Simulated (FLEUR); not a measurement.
```xyz
4
Lattice="3.886 0.000 0.000 -1.943 3.365 0.000 0.000 0.000 5.360" Properties=species:S:1:pos:R:3 pbc="T T T" subject="Collinear magnetic orders of CoTe with FLEUR" method="PBE with U = 3.5 eV on Co d; all-electron FLAPW, Dirac cores, scalar-relativistic bands" program="FLEUR MaX-R8.1" settings_of_one_run="kmax 3.6 1/bohr, gmax 10.8 1/bohr, muffin tin radii Co: 2.41, Te: 2.41 bohr, lmax Co: [10, 8], Te: [10, 8], hist occupations, smearing width 0.05 eV, mixer Anderson, mixing 0.05, max iterations 120, stop 0.0001 me/bohr³, collinear spin, 8×8×4 k-mesh, double counting FLL, mesh matched on, starting moments 3 3 0 0 μB" cost="6 runs, 20 min in all on 8 MPI ranks of Arm Neoverse V2, shared host (the runs of this entry)" notes="The database entry behind the starting cell differs from later determinations by our own check (0.1 to 0.3 % short, probably kX units). The run is spin-polarised, with a total moment of 2.38 μB a cell. This is the lowest of 6 finished starts, no proof of the ground state." lowest_state_found="ferromagnetic (initial ferro ++)" largest_site_spin_moment="1.42 μB" next_finished_state="antiferromagnetic, 18.8 meV a seeded atom higher" spinless_run_over_the_lowest_under_a_u_no_clean_measure_of_the_moments="499 meV a seeded atom"
Co    0.000    0.000    0.000
Co    0.000    0.000    2.680
Te    0.000    2.244    1.340
Te    1.943    1.122    4.020
```

[Logs and program files are shortened in this print: banners, set-up blocks, solver, clock and traceback lines can be left out without a mark of their own.]

[Logs are printed without paths, hosts, clocks, repeated set-up lines and the standing remarks that a program may print on its own settings, such as how far it seeks lower states.]

[Hosts, paths, dates, database ids (printed as entryN), source tags and the programs' standing remarks are cut or masked in the printed files.]

[Where a cell is said to come from a database of computed structures, the database is the Materials Project.]
